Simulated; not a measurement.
# NMR shift of metallic B2W from a Zeeman field

Wanted: spin susceptibility and spin part of the Knight shift of B2W, from the response to a Zeeman field.

Calculated with an electronic-structure code; DFT, PBE, plane-wave PAW, default files (PAW set soft_2), collinear spin, scalar-relativistic.

### 1. The starting structure

The structure is hexagonal, space group P6/mmm (No. 191). Conventional cell: a = 3.020 Å, b = 3.020 Å, c = 3.050 Å, α = 90.00°, β = 90.00°, γ = 120.00°. W has 12 B at 2.32 Å nearest. Nearest to B lie 3 B at 1.74 Å and 6 W at 2.32 Å. Farther neighbours are not listed.

The cell is an entry of the Crystallography Open Database; it need not be the form that is stable at ambient conditions.

### 2. Applying a field to the spins

A field acting on the spins alone polarises the electrons at the Fermi level, and through exchange the cores. The spin density that this leaves at a nucleus gives the contact field (2μ₀/3) μB ρ_s, and its ratio to B is the isotropic contact shift K; the spin-dipolar anisotropy is not included. The field, 300 T, is far above laboratory fields so that the moment stands clear of numerical noise; it splits the spins by 35 meV, against a smearing of 100 meV. The net moment comes from states near the Fermi level, so the mesh must be dense.

File input.yaml:

```yaml
crystal:
  lattice:
    - [3.02, 0.0, 0.0]
    - [-1.51, 2.6153967194, 0.0]
    - [0.0, 0.0, 3.05]
  atoms:
    - { symbol: W, position: [0.0, 0.0, 0.0] }
    - { symbol: B, position: [0.6666666667, 0.3333333333, 0.5] }
    - { symbol: B, position: [0.3333333333, 0.6666666667, 0.5] }
kpoints:
  mp_grid: { grid: [17, 17, 14] }
scf:
  lower_state_search: "off"
  occupations: { method: fermi_dirac, width: 0.1 }
  convergence: { dr2_threshold: 1.0e-10 }
hamiltonian:
  xc: pbe
output:
  efg: { contact_densities: true, quadrupole_moments_barn: { B: 0.04059 } }
  forces: false
  dos: { de: 0.02 }
  write_density: true
  write_potential: true
  elf: true
  volumetric_format: npy
magnetization:
  spin_polarized: true
  magnetic_field: 300
```

Command:

```
$ dft run input.yaml --threads 4 --pin off --max-ram 8192MiB --backend cpu --events-out ev --progress --plain --runs-dir out
```

Numbers of over 12 decimals in the logs are rounded to 6 here.

What it wrote:

```text
[a pick of lines, long numbers rounded; other set-up, energy and force rows are left out]
Functional definition: PBE
Basis set: ecut = 420 eV, 467 PW (Γ)
Symmetry: 24 space group operations
k-points: 264 of 4046
SCF iter   1: F=—  HF=-10698.625914 eV  |F-HF|=—  |Δ(HF+E_count)|=         —  Δρ=6.43e-2 (↑6.41e-2 ↓6.43e-2)  dr2=7.02e0  dr2_m=3.54e-5  M=0.017 μB ∫|m|=0.017 μB  β_m=1.00  ethr=3.10e-3  ⟨swp⟩=5.3  Hψ=44688  notcnv=0  defer=19
preconditioner: auto → none  [metal: Δε(μ)=0.007 eV  Ē_g=12.678 eV  σ=0.100 eV  W_gap=0.02  n_scr=8 (ndim 8)  ℏωp=26.2 eV  f_vac=0.000  D(μ)=0.98/eV (n_scr^D=8)  sad-step TF]
SCF iter   2: F=—  HF=-10697.321960 eV  |F-HF|=—  |Δ(HF+E_count)|=    1.30e0  Δρ=3.98e-2 (↑3.97e-2 ↓3.98e-2)  dr2=2.66e0  dr2_m=3.51e-6  M=0.021 μB ∫|m|=0.021 μB  β_m=1.00  ethr=3.10e-3  ⟨swp⟩=2.4  Hψ=16945  notcnv=0  defer=208
SCF iter   3: F=—  HF=-10695.556783 eV  |F-HF|=—  |Δ(HF+E_count)|=    1.77e0  Δρ=4.10e-2 (↑4.10e-2 ↓3.65e-2)  dr2=3.26e-2  dr2_m=3.21e-1  M=1.485 μB ∫|m|=1.485 μB  ethr=3.10e-3  ⟨swp⟩=3.2  Hψ=16505  notcnv=0  defer=208
SCF iter   4: F=—  HF=-10696.403135 eV  |F-HF|=—  |Δ(HF+E_count)|=         —  Δρ=3.03e-2 (↑2.76e-2 ↓3.03e-2)  dr2=2.66e-2  dr2_m=1.74e-1  M=0.378 μB ∫|m|=0.378 μB  β_m=0.30  ethr=1.63e-4  ⟨swp⟩=2.5  Hψ=20339  notcnv=0  defer=288
SCF iter   5: F=—  HF=-10696.470152 eV  |F-HF|=—  |Δ(HF+E_count)|=   6.70e-2  Δρ=2.28e-2 (↑2.19e-2 ↓2.28e-2)  dr2=9.72e-3  dr2_m=1.06e-1  M=0.296 μB ∫|m|=0.296 μB  β_m=0.30  ethr=1.33e-4  ⟨swp⟩=1.0  Hψ=8368  notcnv=0  defer=288
SCF iter   6: F=—  HF=-10696.514067 eV  |F-HF|=—  |Δ(HF+E_count)|=   4.39e-2  Δρ=1.70e-2 (↑1.70e-2 ↓1.70e-2)  dr2=5.50e-4  dr2_m=6.38e-2  M=0.233 μB ∫|m|=0.233 μB  β_m=0.30  ethr=4.86e-5  ⟨swp⟩=2.2  Hψ=11778  notcnv=0  defer=288
SCF iter   7: F=—  HF=-10696.539231 eV  |F-HF|=—  |Δ(HF+E_count)|=   2.52e-2  Δρ=1.33e-2 (↑1.33e-2 ↓1.32e-2)  dr2=8.97e-5  dr2_m=3.85e-2  M=0.186 μB ∫|m|=0.186 μB  β_m=0.30  ethr=2.75e-6  ⟨swp⟩=2.2  Hψ=13073  notcnv=0  defer=288
SCF iter   8: F=—  HF=-10696.554274 eV  |F-HF|=—  |Δ(HF+E_count)|=   1.50e-2  Δρ=1.03e-2 (↑1.03e-2 ↓1.03e-2)  dr2=5.42e-6  dr2_m=2.33e-2  M=0.149 μB ∫|m|=0.149 μB  β_m=0.30  ethr=4.48e-7  ⟨swp⟩=2.0  Hψ=13672  notcnv=0  defer=288
SCF iter   9: F=—  HF=-10696.563395 eV  |F-HF|=—  |Δ(HF+E_count)|=   9.12e-3  Δρ=7.99e-3 (↑7.99e-3 ↓7.98e-3)  dr2=2.76e-6  dr2_m=1.41e-2  M=0.121 μB ∫|m|=0.121 μB  β_m=0.62  ethr=2.71e-8  ⟨swp⟩=3.6  Hψ=18030  notcnv=0  defer=288
SCF iter  10: F=—  HF=-10696.577715 eV  |F-HF|=—  |Δ(HF+E_count)|=   1.43e-2  Δρ=5.95e-4 (↑4.90e-4 ↓5.95e-4)  dr2=1.37e-5  dr2_m=6.38e-5  M=0.030 μB ∫|m|=0.030 μB  β_m=0.82  ethr=1.38e-8  ⟨swp⟩=4.0  Hψ=21139  notcnv=0  defer=288
SCF iter  11: F=—  HF=-10696.577777 eV  |F-HF|=—  |Δ(HF+E_count)|=         —  Δρ=5.49e-4 (↑4.27e-4 ↓5.49e-4)  dr2=4.71e-5  dr2_m=4.73e-5  M=0.018 μB ∫|m|=0.018 μB  β_m=0.82  ethr=1.38e-8  ⟨swp⟩=6.0  Hψ=35865  notcnv=0  defer=6
SCF iter  12: F=—  HF=-10696.577842 eV  |F-HF|=—  |Δ(HF+E_count)|=   6.53e-5  Δρ=3.91e-4 (↑3.91e-4 ↓2.59e-4)  dr2=1.34e-4  dr2_m=7.02e-6  M=0.022 μB ∫|m|=0.022 μB  β_m=0.67  ethr=1.38e-8  ⟨swp⟩=2.1  Hψ=18414  notcnv=0  defer=6
SCF iter  13: F=—  HF=-10696.577811 eV  |F-HF|=—  |Δ(HF+E_count)|=   3.15e-5  Δρ=2.08e-4 (↑1.41e-4 ↓2.08e-4)  dr2=1.31e-5  dr2_m=5.29e-6  M=0.022 μB ∫|m|=0.022 μB  β_m=0.68  ethr=1.38e-8  ⟨swp⟩=3.1  Hψ=16269  notcnv=0  defer=6
SCF iter  14: F=—  HF=-10696.577812 eV  |F-HF|=—  |Δ(HF+E_count)|=   1.56e-6  Δρ=5.27e-5 (↑3.44e-5 ↓5.27e-5)  dr2=6.81e-7  dr2_m=3.51e-7  M=0.023 μB ∫|m|=0.023 μB  β_m=0.84  ethr=1.38e-8  ⟨swp⟩=2.0  Hψ=12357  notcnv=0  defer=6
SCF iter  15: F=—  HF=-10696.577813 eV  |F-HF|=—  |Δ(HF+E_count)|=   1.28e-6  Δρ=6.44e-6 (↑3.86e-6 ↓6.44e-6)  dr2=8.94e-9  dr2_m=5.04e-9  M=0.024 μB ∫|m|=0.024 μB  β_m=0.85  ethr=3.41e-9  ⟨swp⟩=2.3  Hψ=12346  notcnv=0  defer=6
SCF iter  16: F=-10696.577813 eV  HF=-10696.577813 eV  |F-HF|=4.00e-11  |Δ(HF+E_count)|=   4.27e-9  Δρ=4.43e-7 (↑3.83e-7 ↓4.43e-7)  dr2=7.05e-11  dr2_m=2.26e-11  M=0.024 μB ∫|m|=0.024 μB  β_m=0.79  ethr=1.00e-12  ⟨swp⟩=2.7  Hψ=29687  notcnv=0
SCF iter  17: F=-10696.577813 eV  HF=-10696.577813 eV  |F-HF|=3.64e-12  |Δ(HF+E_count)|=  7.28e-12  Δρ=8.06e-8 (↑5.77e-8 ↓8.06e-8)  dr2=9.20e-13  dr2_m=6.91e-13  M=0.024 μB ∫|m|=0.024 μB  β_m=0.83  ethr=1.00e-12  ⟨swp⟩=1.0  Hψ=22392  notcnv=0
SCF iter  18: F=-10696.577813 eV  HF=-10696.577813 eV  |F-HF|=3.64e-12  |Δ(HF+E_count)|=  1.82e-12  Δρ=2.23e-8 (↑1.47e-8 ↓2.23e-8)  dr2=1.59e-13  dr2_m=5.09e-14  M=0.024 μB ∫|m|=0.024 μB  ethr=1.00e-12  ⟨swp⟩=1.0  Hψ=18860  notcnv=0
SCF converged after 18 iterations
Magnetization: 0.0239 μB (10.0119 up, 9.9881 down)
Absolute magnetization: 0.0239 μB (∫|ρ↑−ρ↓|, with the PAW one-centre terms)
Per-site moments (μB) at R_I (Å): [(0.010945, 0.955519), (0.00170165, 0.719234), (0.00170165, 0.719234)]
Free energy (F): -10696.577813 eV
Fermi energy:    22.925718 eV
--- PAW observables at the nuclei: V_zz in 10²¹ V/m², potentials from the cell's mean, atoms counted from 1 ---
  atom   1  W  V_zz =    +2.753410   η = 0.0000   by run symmetry: allowed
            electrostatic potential = -14818.990594 V   contact ρ = 8821924.504361 e/Å³   contact ρ_s (e/Å³): all electrons +0.008460, valence +0.007912
  atom   2  B  V_zz =    +0.033182   η = 0.0000   by run symmetry: allowed   C_q = +0.0326 MHz
            electrostatic potential = -341.652734 V   contact ρ = 485.790159 e/Å³   contact ρ_s (e/Å³): all electrons +0.007413, valence +0.008489
  atom   3  B  V_zz =    +0.033182   η = 0.0000   by run symmetry: allowed   C_q = +0.0326 MHz
            electrostatic potential = -341.652734 V   contact ρ = 485.790159 e/Å³   contact ρ_s (e/Å³): all electrons +0.007413, valence +0.008489
--- Band table (eV; the first three rows and the last of 528) ---
  k-point 0 ↑: bands = ["-52.2125", "-16.5918", "-16.3292", "-16.3292", "6.0907", "16.5832", "16.5832", "16.6877", "19.1282", "23.2747", "23.2747", "26.2376", "26.2376", "26.3525", "26.3525", "26.5631"]
  k-point 1 ↑: bands = ["-52.2117", "-16.6140", "-16.3272", "-16.3272", "6.1977", "16.4211", "16.6562", "16.6562", "19.3349", "22.7623", "22.7623", "25.9773", "25.9773", "26.5427", "27.0256", "27.0256"]
  k-point 2 ↑: bands = ["-52.2093", "-16.6759", "-16.3217", "-16.3217", "6.5108", "15.7507", "16.8744", "16.8744", "19.8634", "21.8252", "21.8252", "25.2770", "25.2770", "26.4859", "28.4381", "28.4381"]
  k-point 263 ↓: bands = ["-52.1124", "-16.8375", "-16.6859", "-16.6130", "10.7394", "11.2995", "15.4733", "16.5418", "16.8395", "24.7568", "26.5613", "27.3426", "27.5799", "28.2070", "28.3758", "31.7840"]
```

It took 13 s on 4 threads of Arm Neoverse N1, shared host; peak memory 0.48 GiB; 46 s of CPU time.

The moment is 0.0239 μB a cell, a spin susceptibility of 14.8 × 10⁻⁶ emu per mole of atoms. With 7.769 T for 1 e/Å³:

| site | nucleus | contact shift (ppm) | from valence states | rest (mostly cores) |
| --- | --- | --- | --- | --- |
| W | 183W | 219 | 205 | 14 |
| B | 11B | 192 | 220 | -28 |

The split depends on the files: semicore shells that they treat as valence count in the first part.

### 3. Is the response linear?

The shift is a ratio that holds only while the moment grows in step with the field, so the field is doubled.

input.yaml: that of step 2 with these lines changed.

```diff
@@ -20,9 +20,4 @@
   forces: false
-  dos: { de: 0.02 }
-  write_density: true
-  write_potential: true
-  elf: true
-  volumetric_format: npy
 magnetization:
   spin_polarized: true
-  magnetic_field: 300
+  magnetic_field: 600
```

What it wrote:

```text
[a pick of lines, long numbers rounded; other set-up, energy and force rows are left out]
[...]
Basis set: ecut = 420 eV, 467 PW (Γ)
Symmetry: 24 space group operations
k-points: 264 of 4046
[...]
SCF converged after 18 iterations
Magnetization: 0.0478 μB (10.0239 up, 9.9761 down)
Absolute magnetization: 0.0478 μB (∫|ρ↑−ρ↓|, with the PAW one-centre terms)
Per-site moments (μB) at R_I (Å): [(0.021921, 0.955519), (0.00341259, 0.719234), (0.00341259, 0.719234)]
Free energy (F): -10696.578436 eV
Fermi energy:    22.925735 eV
[...]
atom   1  W  V_zz =    +2.755345   η = 0.0000   by run symmetry: allowed
[...]
atom   2  B  V_zz =    +0.033593   η = 0.0000   by run symmetry: allowed   C_q = +0.0330 MHz
[...]
atom   3  B  V_zz =    +0.033593   η = 0.0000   by run symmetry: allowed   C_q = +0.0330 MHz
[...]
```

Run time: 12 s. Hardware: 4 threads; peak memory 0.47 GiB; 41 s of CPU time.

The moment goes from 0.0239 to 0.0478 μB, a factor of 2.00, and the shift of W from 219 to 219 ppm. The response is linear on all sites, to 3 % of the larger of shift and valence part or 3 ppm; the largest move is +1 ppm, on B.

### 4. Other settings

Each row names what differs in the settings from the first run, the PAW files staying the same unless named (PBE, default files (PAW set soft_2), mesh 17×17×14, fermi dirac smearing of 0.1 eV, cutoff 420 eV, 300 T). Shifts in ppm; times on 4 threads of Arm Neoverse N1, shared host.

| run | time | χ_s (10⁻⁶ emu/mol) | W | B |
| --- | --- | --- | --- | --- |
| first run | 13 s | 14.8 | 219 | 192 |
| mesh 6×6×5 | 2.9 s | 10.9 | 723 | 256 |
| LDA | 12 s | 14.4 | 629 | 173 |
| fermi dirac 0.15 eV | 11 s | 15.6 | 79 | 198 |
| mesh 14×14×11 | 7.2 s | 17.8 | 238 | 236 |

### 5. What came out

* 183W contact shift: 219 ppm
* 11B contact shift: 192 ppm
* spin susceptibility: 14.8 × 10⁻⁶ emu per mole of atoms

**Reading.** The spin part of the Knight shift is 219 ppm on W and 192 ppm on B in the first run. For its size, with shifts under 60 ppm counted as 60, W moves most with the settings. Widening the smearing to 0.15 eV changes the shift of W by -64 %. No row of the table has a finer mesh on this cell, so the value may still hold a sampling error; the coarser mesh 14×14×11 differs by +8 % on W. Another functional changes the shift of W by +187 % (LDA). Over the rows of this table on the first cell the shift spans 79 to 723 ppm on W and 173 to 256 ppm on B. The orbital shift is left out; on d- and f-block metals such as W it can be large. Spin-orbit coupling is missing.

[Logs are printed without paths, hosts, clocks, repeated set-up lines and the standing remarks that a program may print on its own settings, such as how far it seeks lower states.]

[Hosts, paths, dates, database ids (printed as entryN), source tags and the programs' standing remarks are cut or masked in the printed files.]
